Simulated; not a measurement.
## Screening in CaSnO3 (Megawite)

How strongly does CaSnO3 (Megawite) screen? Routes: perturbation theory, a sum over states and the RPA step of G0W0.

Main program and level: unnamed code; linear response on LDA, plane waves, PAW.

## (1) The starting structure

Symmetry: Pnma, No. 62, orthorhombic system. Conventional cell: a = 5.681 Å, b = 7.906 Å, c = 5.532 Å, α = 90.00°, β = 90.00°, γ = 90.00°. Ca has 8 O at 2.34 to 2.79 Å nearest. Nearest to Sn lie 6 O at 2.06 Å. O has 2 Sn at 2.06 Å and 2 Ca at 2.34 to 2.41 Å nearest. O has 2 Sn at 2.06 Å and 3 Ca at 2.36 to 2.79 Å nearest. Farther neighbours and most contacts between anions are not listed.

The cell and positions come from the Crystallography Open Database and are kept as given unless a step says otherwise. The default PAW set here is soft_2. Its files were made with PBE.

## (2) Response to a homogeneous field

The response to a uniform field gives ε∞, a yardstick for the screening that GW builds on its mesh.

This step: dielectric response by perturbation theory, LDA, plane waves, PAW.

Input file input.yaml:

```yaml
crystal:
  lattice:
    - [5.681, 0.0, 0.0]
    - [0.0, 7.906, 0.0]
    - [0.0, 0.0, 5.532]
  atoms:
    - { symbol: Ca, position: [0.0509, 0.25, 0.9869] }
    - { symbol: Ca, position: [0.9491, 0.75, 0.0131] }
    - { symbol: Ca, position: [0.4491, 0.75, 0.4869] }
    - { symbol: Ca, position: [0.5509, 0.25, 0.5131] }
    - { symbol: Sn, position: [0.5, 0.0, 0.0] }
    - { symbol: Sn, position: [0.5, 0.5, 0.0] }
    - { symbol: Sn, position: [0.0, 0.0, 0.5] }
    - { symbol: Sn, position: [0.0, 0.5, 0.5] }
    - { symbol: O, position: [0.4615, 0.25, 0.0994] }
    - { symbol: O, position: [0.5385, 0.75, 0.9006] }
    - { symbol: O, position: [0.0385, 0.75, 0.5994] }
    - { symbol: O, position: [0.9615, 0.25, 0.4006] }
    - { symbol: O, position: [0.2981, 0.0514, 0.6992] }
    - { symbol: O, position: [0.7019, 0.5514, 0.3008] }
    - { symbol: O, position: [0.2019, 0.9486, 0.1992] }
    - { symbol: O, position: [0.7981, 0.4486, 0.8008] }
    - { symbol: O, position: [0.7019, 0.9486, 0.3008] }
    - { symbol: O, position: [0.2981, 0.4486, 0.6992] }
    - { symbol: O, position: [0.7981, 0.0514, 0.8008] }
    - { symbol: O, position: [0.2019, 0.5514, 0.1992] }
kpoints:
  mp_grid: { grid: [4, 4, 4] }
hamiltonian:
  xc: lda
scf:
  occupations: { method: fixed }
dielectric: {}
```

The run is started by

```sh
$ dft run input.yaml --threads 24 --pin off --max-ram 82944MiB --backend cuda --events-out ev --progress --plain --runs-dir out --devices 1 --max-vram 78GiB
```

Numbers of over 12 decimals in the logs are rounded to 6 here.

What it wrote:

```text
GPUs: using 1 of 1 available (devices: 1).
Engine: dft, aarch64-unknown-linux-gnu
Pseudopotentials: kind: paw
Pseudopotential: Ca, paw, valence charge 10, recommended cutoff 420 eV (normal), Ca.paw
Pseudopotential: Sn, paw, valence charge 14, recommended cutoff 420 eV (normal), Sn.paw
Pseudopotential: O, paw, valence charge 6, recommended cutoff 420 eV (normal), O.paw
Functional definition: SPW92
  exchange = slater_x
  correlation = pw_c
concurrent solve slots: 18 of 24 are kept, ahead of what memory takes: no pass of the eigensolver takes more rounds on 18
[...]
Crystal: 20 atoms, lattice volume = 248.464 Å³
Basis set: ecut = 420 eV, 4871 PW (Γ), exchange–correlation on 80×108×80 points (8 copies of the dense FFT grid, shifted against one another)
Bands: 104, of which v1, the nominal top of the filled ones, is band 84 counted from 1 (83 counted from 0)
Symmetry: 8 space group operations
k-points: 36 of 64 (irreducible under 1 space group operation, time reversal used)
Non-local potential: Ca, projectors of the file, l = 0: 3, l = 1: 2, l = 2: 2
Non-local potential: Sn, projectors of the file, l = 0: 2, l = 1: 2, l = 2: 2, l = 3: 2
Non-local potential: O, projectors of the file, l = 0: 2, l = 1: 2, l = 2: 1
PAW form: soft (Blöchl's): semilocal exchange-correlation on the pseudo side does not see the compensation charge
PAW frozen core: Ca, regenerated for the run's functional, and the local potential with it (the file was generated under x = pbe(κ = 0.804, μ = 0.219515), c = pbe(β = 0.066725))
PAW frozen core: Sn, regenerated for the run's functional, and the local potential with it (the file was generated under x = pbe(κ = 0.804, μ = 0.219515), c = pbe(β = 0.066725))
PAW frozen core: O, regenerated for the run's functional, and the local potential with it (the file was generated under x = pbe(κ = 0.804, μ = 0.219515), c = pbe(β = 0.066725))
PAW one-centre angular grid: Ca, 110 points (default); XC on 64 Gauss nodes
PAW one-centre angular grid: Sn, 590 points (default); XC on 64 Gauss nodes
PAW one-centre angular grid: O, 110 points (default); XC on 64 Gauss nodes
Initial density: superposition of atomic densities (neutral atoms: chi_scale 0, normalization atom), corrected by the library's trained network
Initial wavefunctions: pseudopotential atomic-orbital guess
[...]
Functional: x = slater, c = lda
SCF iter   1: F=—  HF=-37288.927039 eV  |F-HF|=—  |Δ(HF+E_count)|=         —  Δρ=1.82e-2  dr2=7.06e-1  ethr=1.77e-3  ⟨swp⟩=4.8  Hψ=13124  notcnv=0  defer=632
preconditioner: auto → Resta (q_TF=auto, 2.556 Å⁻¹)  ε∞=3.7  [insulator: Δε(μ)=2.417 eV  Ē_g=18.005 eV  n_scr=66 (ndim 8)  ℏωp=29.8 eV  f_vac=0.004  ε∞_Penn≈3.7]
SCF iter   2: F=—  HF=-37288.739860 eV  |F-HF|=—  |Δ(HF+E_count)|=   1.87e-1  Δρ=5.20e-3  dr2=2.49e-2  ethr=4.20e-4  ⟨swp⟩=2.2  Hψ=5642  notcnv=0  defer=638
[...]
SCF iter  10: F=-37288.730980 eV  HF=-37288.730980 eV  |F-HF|=1.46e-11  |Δ(HF+E_count)|=    0.00e0  Δρ=1.20e-7  dr2=3.75e-11  ethr=1.00e-12  ⟨swp⟩=15.7  Hψ=21877  notcnv=0
SCF 1 converged in 10 iterations: F = -37288.730980 eV  dr2 = 3.75e-11
  greatest PAW one-centre occupation: 0.997 electrons in one spin orbital (limit 2), on the Sn atom at site 5 (counted from 0), in its partial waves of l = 2
the response reads at least the filled bands of the reference SCF and the lowest empty band at each k-point, and that SCF's band table does not vouch for those bands. The notice of the band table in this run's record says why
[...]
DFPT response loops at Γ: preconditioner auto → Resta (q_TF=auto, 2.556 Å⁻¹)  ε∞=4.9 (no band partly filled); β = 1.00, the filter's whole step (`scf.mixing.beta` (0.50) is not read by the response loops at its default; to damp them type it under 1.00, their step now; it binds the ground state too); Broyden in place of MSR1
── the response to a field inside a basis, on 6×4×6 k-points: an SCF that follows is theirs, and a resumed run solves both again ──
[...]
Bands: 85, of which v1, the nominal top of the filled ones, is band 84 counted from 1 (83 counted from 0)
k-points: 18 of 144
[...]
Eigensolver: Dense (18 Hₖ)
[...]
SCF 1 converged in 5 iterations: F = -37288.502241 eV  dr2 = 2.16e-8
[...]
SCF converged after 10 iterations
[...]
k-point 35: bands = ["-28.7142", "-28.7142", "-28.7142", "-28.7142", "-11.6082", "-11.6082", "-11.6082", "-11.6082", "-11.3225", "-11.3225", "-11.3225", "-11.3225", "-10.8997", "-10.8997", "-10.8997", "-10.8997", "-10.8710", "-10.8710", "-10.8710", "-10.8710", "-10.8495", "-10.8495", "-10.8495", "-10.8495", "-10.3636", "-10.3636", "-10.3636", "-10.3636", "-10.1522", "-10.1522", "-10.1522", "-10.1522", "-9.9907", "- [...]
--- Dielectric response (ions clamped): 3 representative field directions + reference, inside a basis on a mesh of 144 k-points (Σ response iterations 18) ---
  ε∞ (high-frequency dielectric tensor):
        4.394700     0.000000     0.000000
        0.000000     4.346849     0.000000
        0.000000     0.000000     4.368408
  Born effective charges Z* (e; rows j = field, columns β = displacement):
    site 0:
         2.46199    0.00000    0.19824
        -0.00000    2.39152    0.00000
         0.11190   -0.00000    2.48287
    site 1:
         2.46199    0.00000    0.19824
        -0.00000    2.39152    0.00000
         0.11190   -0.00000    2.48287
    site 2:
         2.46199    0.00000   -0.19824
        -0.00000    2.39152    0.00000
        -0.11190   -0.00000    2.48287
    site 3:
         2.46199    0.00000   -0.19824
        -0.00000    2.39152    0.00000
        -0.11190   -0.00000    2.48287
    site 4:
         4.27103   -0.00603    0.25623
        -0.15766    4.19444    0.36053
        -0.28204   -0.44660    4.19462
    site 5:
         4.27103    0.00603    0.25623
         0.15766    4.19444   -0.36053
        -0.28204    0.44660    4.19462
    site 6:
         4.27103   -0.00603   -0.25623
        -0.15766    4.19444   -0.36053
         0.28204    0.44660    4.19462
    site 7:
         4.27103    0.00603   -0.25623
         0.15766    4.19444    0.36053
         0.28204   -0.44660    4.19462
    site 8:
        -1.74887    0.00000   -0.15642
        -0.00000   -2.95224    0.00000
        -0.07889   -0.00000   -1.96006
    site 9:
        -1.74887   -0.00000   -0.15642
        -0.00000   -2.95224    0.00000
        -0.07889   -0.00000   -1.96006
    site 10:
        -1.74887   -0.00000    0.15642
        -0.00000   -2.95224    0.00000
         0.07889   -0.00000   -1.96006
    site 11:
        -1.74887    0.00000    0.15642
        -0.00000   -2.95224    0.00000
         0.07889   -0.00000   -1.96006
    site 12:
        -2.49207   -0.10134   -0.58120
[...]
site 13:
[...]
site 14:
[...]
site 15:
[...]
site 16:
        -2.49207   -0.10134   -0.58120
        -0.09351   -1.81686    0.00084
        -0.56466   -0.01681   -2.35871
    site 17:
        -2.49207    0.10134   -0.58120
         0.09351   -1.81686   -0.00084
        -0.56466    0.01681   -2.35871
    site 18:
        -2.49207   -0.10134    0.58120
        -0.09351   -1.81686   -0.00084
         0.56466    0.01681   -2.35871
    site 19:
        -2.49207    0.10134    0.58120
         0.09351   -1.81686    0.00084
         0.56466   -0.01681   -2.35871
  Z* charge neutrality: 2.246e-2 e pre-enforcement
  solved inside a basis spanned on kpoints, on 6×4×6 k-points, taken by the longest dipole's decay: ε∞ is read to err by 1.9e-2, Z* by 8.5e-2 e (field_mesh: kpoints solves on kpoints); Z* is corrected for what the basis lacks
```

Run time: 11 s. Hardware: 1 × NVIDIA GB200 (shared by 2 runs) with 24 threads of Arm Neoverse V2, shared host; peak memory 4.8 GiB; 1.9 min of CPU time.

This step gave:

```
stated error of ε∞ : 0.019
```

One over ε∞ averages 0.23, near the quarter of exact exchange in PBE0.

High-frequency dielectric tensor:

```
4.39 0.00 0.00
0.00 4.35 0.00
0.00 0.00 4.37
```

Born effective charge (e), principal values of the symmetric part by kind of site:

| atom | atoms with these values | low | middle | high | mean |
| --- | --- | --- | --- | --- | --- |
| Ca1 | 4 | 2.32 | 2.39 | 2.63 | 2.45 |
| Sn5 | 4 | 4.12 | 4.22 | 4.32 | 4.22 |
| O9 | 4 | -2.95 | -2.01 | -1.70 | -2.22 |
| O13 | 8 | -3.01 | -1.89 | -1.77 | -2.22 |

In full for O9:

```
-1.75  0.00 -0.16
 0.00 -2.95  0.00
-0.08  0.00 -1.96
```

## (3) Independent-particle spectrum

The independent-particle spectrum shows where the oscillator strength lies, before excitons and local fields.

This step: independent-particle optics on LDA, plane waves, PAW.

input.yaml: that of step 2 with these lines changed.

```diff
@@ -32,2 +32,4 @@
   occupations: { method: fixed }
-dielectric: {}
+  n_extra_bands: 170
+output:
+  optics: { e_range: [0, 25], de: 0.1, sigma: 0.2 }
```

What it wrote:

```text
[...]
GPUs: using 1 of 1 available (devices: 1).
[...]
Crystal: 20 atoms, lattice volume = 248.464 Å³
Basis set: ecut = 420 eV, 4871 PW (Γ)
Bands: 254, of which v1, the nominal top of the filled ones, is band 84 counted from 1 (83 counted from 0)
[... 1 set-up line as in the run before ...]
[...]
k-points: 27 of 64
[...]
SCF iter   1: F=—  HF=-37288.934265 eV  |F-HF|=—  |Δ(HF+E_count)|=         —  Δρ=1.81e-2  dr2=6.98e-1  ethr=1.77e-3  ⟨swp⟩=4.1  Hψ=24878  notcnv=0  defer=4519
[...]
SCF iter   6: F=—  HF=-37288.730970 eV  |F-HF|=—  |Δ(HF+E_count)|=   5.87e-4  Δρ=4.55e-5  dr2=4.54e-6  ethr=2.07e-9  ⟨swp⟩=2.1  Hψ=5536  notcnv=0  defer=4486
[...]
SCF iter   8: F=—  HF=-37288.730969 eV  |F-HF|=—  |Δ(HF+E_count)|=   3.88e-8  Δρ=1.21e-6  dr2=2.47e-9  ethr=9.29e-11  ⟨swp⟩=2.3  Hψ=4049  notcnv=0  defer=4485
[...]
SCF iter  10: F=-37288.730969 eV  HF=-37288.730969 eV  |F-HF|=7.28e-12  |Δ(HF+E_count)|=  2.18e-11  Δρ=3.09e-8  dr2=1.82e-12  ethr=1.00e-12  ⟨swp⟩=15.3  Hψ=62661  notcnv=0
SCF 1 converged in 10 iterations: F = -37288.730969 eV  dr2 = 1.82e-12
[...]
SCF converged after 10 iterations
[...]
```

Run time: 12 s. Hardware: 1 × NVIDIA GB200 (shared by 2 runs) with 24 threads; peak memory 5.7 GiB.

Numbers from this step:

* ε∞ without local fields (xx, yy, zz): 4.558, 4.523, 4.573
* electrons in the f-sum (xx, yy, zz): 117.5, 117.6, 117.6
* bands in the explicit sum (the static value is completed to all bands): 254

The sum gives ε∞ = 4.56, 4.52 and 4.57 without local fields.

Independent particles, no local fields, Gaussian width 0.2 eV. Table of ε₂ by photon energy; read off at these points:

| photon energy (eV) | xx | yy | zz |
| --- | --- | --- | --- |
| 2.0 | 0 | 0 | 0 |
| 3.0 | 0.735 | 0.846 | 0.547 |
| 4.0 | 1.63 | 1.69 | 1.85 |
| 5.0 | 2.03 | 2.06 | 2.06 |
| 6.0 | 2.69 | 2.36 | 2.51 |
| 7.0 | 5.41 | 4.34 | 5.37 |
| 7.5 | 5.35 | 5.06 | 6.74 |
| 8.0 | 5.73 | 6.36 | 5.87 |
| 9.0 | 4.32 | 4.45 | 4.02 |
| 10.0 | 2.97 | 2.99 | 3.27 |
| 11.0 | 2.32 | 2.41 | 2.15 |
| 12.0 | 2.08 | 2.02 | 1.99 |
| 13.0 | 2.48 | 2.50 | 2.29 |
| 14.0 | 1.91 | 1.86 | 1.89 |
| 15.0 | 2.08 | 1.71 | 2.09 |
| 16.0 | 1.50 | 1.92 | 1.33 |
| 16.7 | 1.98 | 1.71 | 2.01 |
| 17.0 | 1.80 | 1.67 | 2.09 |
| 18.0 | 1.11 | 1.30 | 1.26 |
| 19.0 | 0.875 | 0.822 | 0.761 |
| 20.0 | 0.608 | 0.757 | 0.665 |
| 21.0 | 0.646 | 0.639 | 0.571 |
| 22.0 | 0.579 | 0.554 | 0.641 |
| 23.0 | 0.642 | 0.630 | 0.657 |
| 24.0 | 0.668 | 0.751 | 0.634 |
| 25.0 | 1.10 | 1.23 | 1.06 |

The loss function has structure finer than the step of the table below, so its rows give means over 1 eV, whole bins alone (the curve runs from 0 to 25 eV). Peaks (eV: height): xx 16.0: 0.638, 19.5: 1.21; yy 18.9: 1.12; zz 15.9: 0.683, 19.1: 1.28.

Independent particles, no local fields, Gaussian width 0.2 eV. Table of loss function by photon energy; means over each step:

| photon energy (eV) | xx | yy | zz |
| --- | --- | --- | --- |
| 2 | 1.0e-5 | 3.4e-5 | 2.3e-6 |
| 3 | 0.0200 | 0.0226 | 0.0166 |
| 4 | 0.0514 | 0.0545 | 0.0547 |
| 5 | 0.0639 | 0.0700 | 0.0673 |
| 6 | 0.0706 | 0.0733 | 0.0688 |
| 7 | 0.102 | 0.0951 | 0.0860 |
| 8 | 0.151 | 0.134 | 0.159 |
| 9 | 0.227 | 0.219 | 0.241 |
| 10 | 0.306 | 0.320 | 0.295 |
| 11 | 0.387 | 0.387 | 0.395 |
| 12 | 0.384 | 0.407 | 0.408 |
| 13 | 0.363 | 0.376 | 0.365 |
| 14 | 0.441 | 0.491 | 0.442 |
| 15 | 0.463 | 0.454 | 0.473 |
| 16 | 0.576 | 0.475 | 0.593 |
| 17 | 0.565 | 0.584 | 0.479 |
| 18 | 0.810 | 0.748 | 0.774 |
| 19 | 1.06 | 1.02 | 1.17 |
| 20 | 1.01 | 0.928 | 0.985 |
| 21 | 0.703 | 0.836 | 0.700 |
| 22 | 0.534 | 0.493 | 0.517 |
| 23 | 0.429 | 0.387 | 0.431 |
| 24 | 0.325 | 0.324 | 0.335 |

Independent particles, no local fields, Gaussian width 0.2 eV. The ε₁ by photon energy:

```
photon energy (eV)     xx     yy       zz
                 0   4.49   4.46     4.51
                 1   4.57   4.54     4.58
                 2   4.87   4.85     4.88
                 3   5.90   5.79     5.99
                 4   5.39   5.31     5.44
                 5   5.25   5.01     5.11
                 6   5.33   5.03     5.36
                 7   4.67   4.88     5.88
                 8   2.68   2.84     1.82
                 9  0.973  0.513    0.714
                10  0.679  0.472    0.688
                11  0.512  0.544    0.432
                12   1.05  0.828    0.729
                13  0.937   1.04     1.12
                14  0.666  0.508    0.691
                15  0.373  0.909    0.365
                16  0.323  0.414    0.486
                17  0.102  0.311    0.348
                18  0.229  0.230  0.00345
                19  0.129  0.251    0.140
                20  0.475  0.487    0.491
                21  0.722  0.566    0.706
                22  0.896  0.929    0.894
                23   1.04   1.14     1.06
                24   1.26   1.30     1.22
                25   1.91   2.12     1.95
```

## (4) RPA screening from the G0W0 run

Now the one-shot GW correction: screening in the RPA, then the self-energy of the levels asked for.

This step: G0W0 on LDA, plane waves, PAW.

input.yaml: that of step 3 with these lines changed.

```diff
@@ -27,3 +27,3 @@
 kpoints:
-  mp_grid: { grid: [4, 4, 4] }
+  mp_grid: { grid: [2, 2, 2] }
 hamiltonian:
@@ -32,4 +32,7 @@
   occupations: { method: fixed }
-  n_extra_bands: 170
-output:
-  optics: { e_range: [0, 25], de: 0.1, sigma: 0.2 }
+gw:
+  n_empty_bands: 934
+  ecut_chi: 140.0
+  qp_bands: [v4, c4]
+  qp_kpoints: band_edges
+  screening: { model: contour_deformation }
```

What it wrote:

```text
GPUs: using 1 of 1 available (devices: 1).
[...]
Crystal: 20 atoms, lattice volume = 248.464 Å³
Basis set: ecut = 420 eV, 4871 PW (Γ)
Bands: 104, of which v1, the nominal top of the filled ones, is band 84 counted from 1 (83 counted from 0)
[... 1 set-up line as in the run before ...]
[...]
k-points: 8
[...]
1    86     12.7145   -14.6396    -3.9937   -19.8827  0.7990    13.9820    13.9639  root
     1    87     14.4087   -13.9277    -4.6659   -19.9859  0.7888    15.8401    15.8011  root
[...]
7    85     14.1247   -14.7307    -4.4647   -20.6067  0.7859    15.5629    15.5360  root
     7    86     14.1247   -14.7307    -4.4647   -20.6067  0.7859    15.5629    15.5360  root
     7    87     14.1247   -14.7307    -4.4647   -20.6067  0.7859    15.5629    15.5360  root
     7    88     14.1247   -14.7307    -4.4647   -20.6067  0.7859    15.5629    15.5360  root
[key lines of the parts left out:]
SCF converged after 8 iterations
```

Elapsed: 11 s, on 1 × NVIDIA GB200 (shared by 2 runs) with 24 threads; peak memory 2.9 GiB; 34 s of CPU time.

Numbers from this step:

```
bands summed                                 : 1018
RPA ε∞ on this mesh (eigenvalues)            : 4.365, 4.366, 4.555
plane waves in the screening matrix          : 943
G0W0 gap on the mesh                         : 4.135 eV
k of the valence top                         : -0.5, 0, -0.5
k of the conduction bottom                   : 0, 0, 0
starting gap on the mesh                     : 2.523 eV
least direct G0W0 gap on the computed points : 4.228 eV
```

The gap on the mesh goes from 2.52 eV to 4.13 eV, a correction of +1.61 eV. Between the two edge states, bare exchange in place of the xc potential would open the gap by 9.21 eV, and correlation takes back 7.60 eV.

Mean over the mesh in bins of 0.25 1/Å. Table of static inverse dielectric function, diagonal by length of q+G:

| length of q+G (Å⁻¹) | static inverse dielectric function, diagonal |
| --- | --- |
| 0.51 | 0.284 |
| 0.73 | 0.329 |
| 1.00 | 0.389 |
| 1.28 | 0.456 |
| 1.48 | 0.502 |
| 1.74 | 0.560 |
| 2.01 | 0.619 |
| 2.28 | 0.668 |
| 2.51 | 0.709 |
| 2.77 | 0.748 |
| 3.00 | 0.778 |
| 3.25 | 0.807 |
| 3.50 | 0.831 |
| 3.74 | 0.851 |
| 4.01 | 0.871 |
| 4.26 | 0.887 |
| 4.51 | 0.902 |
| 4.75 | 0.916 |
| 5.00 | 0.928 |
| 5.25 | 0.939 |
| 5.50 | 0.949 |
| 5.75 | 0.957 |
| 5.97 | 0.964 |

## (5) The values together

Times are wall times on 1 × NVIDIA GB200 (shared by 2 runs) with 24 threads of Arm Neoverse V2, shared host, good to a factor of about two.

```
                                          method                            mesh  ε∞, low  middle  high  mean  time
perturbation theory (local fields and xc kernel)  4×4×4 (response on 144 points)     4.35    4.37  4.39  4.37  11 s
               sum over states (no local fields)                           4×4×4     4.52    4.56  4.57  4.55  12 s
           RPA with local fields, on the GW mesh                           2×2×2     4.36    4.37  4.55  4.43  11 s
```

## (6) Summary of results

| Property | Result |
| --- | --- |
| perturbation theory (local fields and xc kernel) | 4.35, 4.37, 4.39 |
| sum over states (no local fields) | 4.52, 4.56, 4.57 |
| RPA with local fields, on the GW mesh | 4.36, 4.37, 4.55 |

In words: Mean Born effective charge: Ca1 2.45, Sn5 4.22, O9 -2.22, O13 -2.22 e. The ε₂ (xx) has its highest peak at 8.1 eV. The most distinct maxima of the loss function (xx) lie at 16.0 and 19.5 eV, the highest at 19.5 eV. The sum without local fields gives 4.55 in the mean against 4.37 by perturbation theory; local fields lower ε∞ and the xc kernel gives part of it back, though the sum also carries the error of its own mesh. The RPA values on the 2×2×2 mesh average 1.01 times those of perturbation theory (means 4.43 and 4.37). Without the xc kernel RPA should lie a little lower; it lies higher here. Perturbation theory sums its response on a denser mesh of its own, so the coarser sum of the GW run is the likely cause. LDA usually puts the gap too low, which tends to raise ε∞. Ions are clamped, so the lattice part of the static constant is not in these numbers.

[Paths, hosts, dates, memory and timing lines, banners, echoed tables and standing remarks are left out of the program output.]

[Logs are printed without paths, hosts, clocks, repeated set-up lines and the standing remarks that a program may print on its own settings, such as how far it seeks lower states.]

[Runs of the session that timed out or met a known fault of the program may be left out.]

[Cells called generated may have been cut or substituted from an entry of the Crystallography Open Database or the Materials Project.]

[Hosts, paths, dates, database ids (printed as entryN), source tags and the programs' standing remarks are cut or masked in the printed files.]
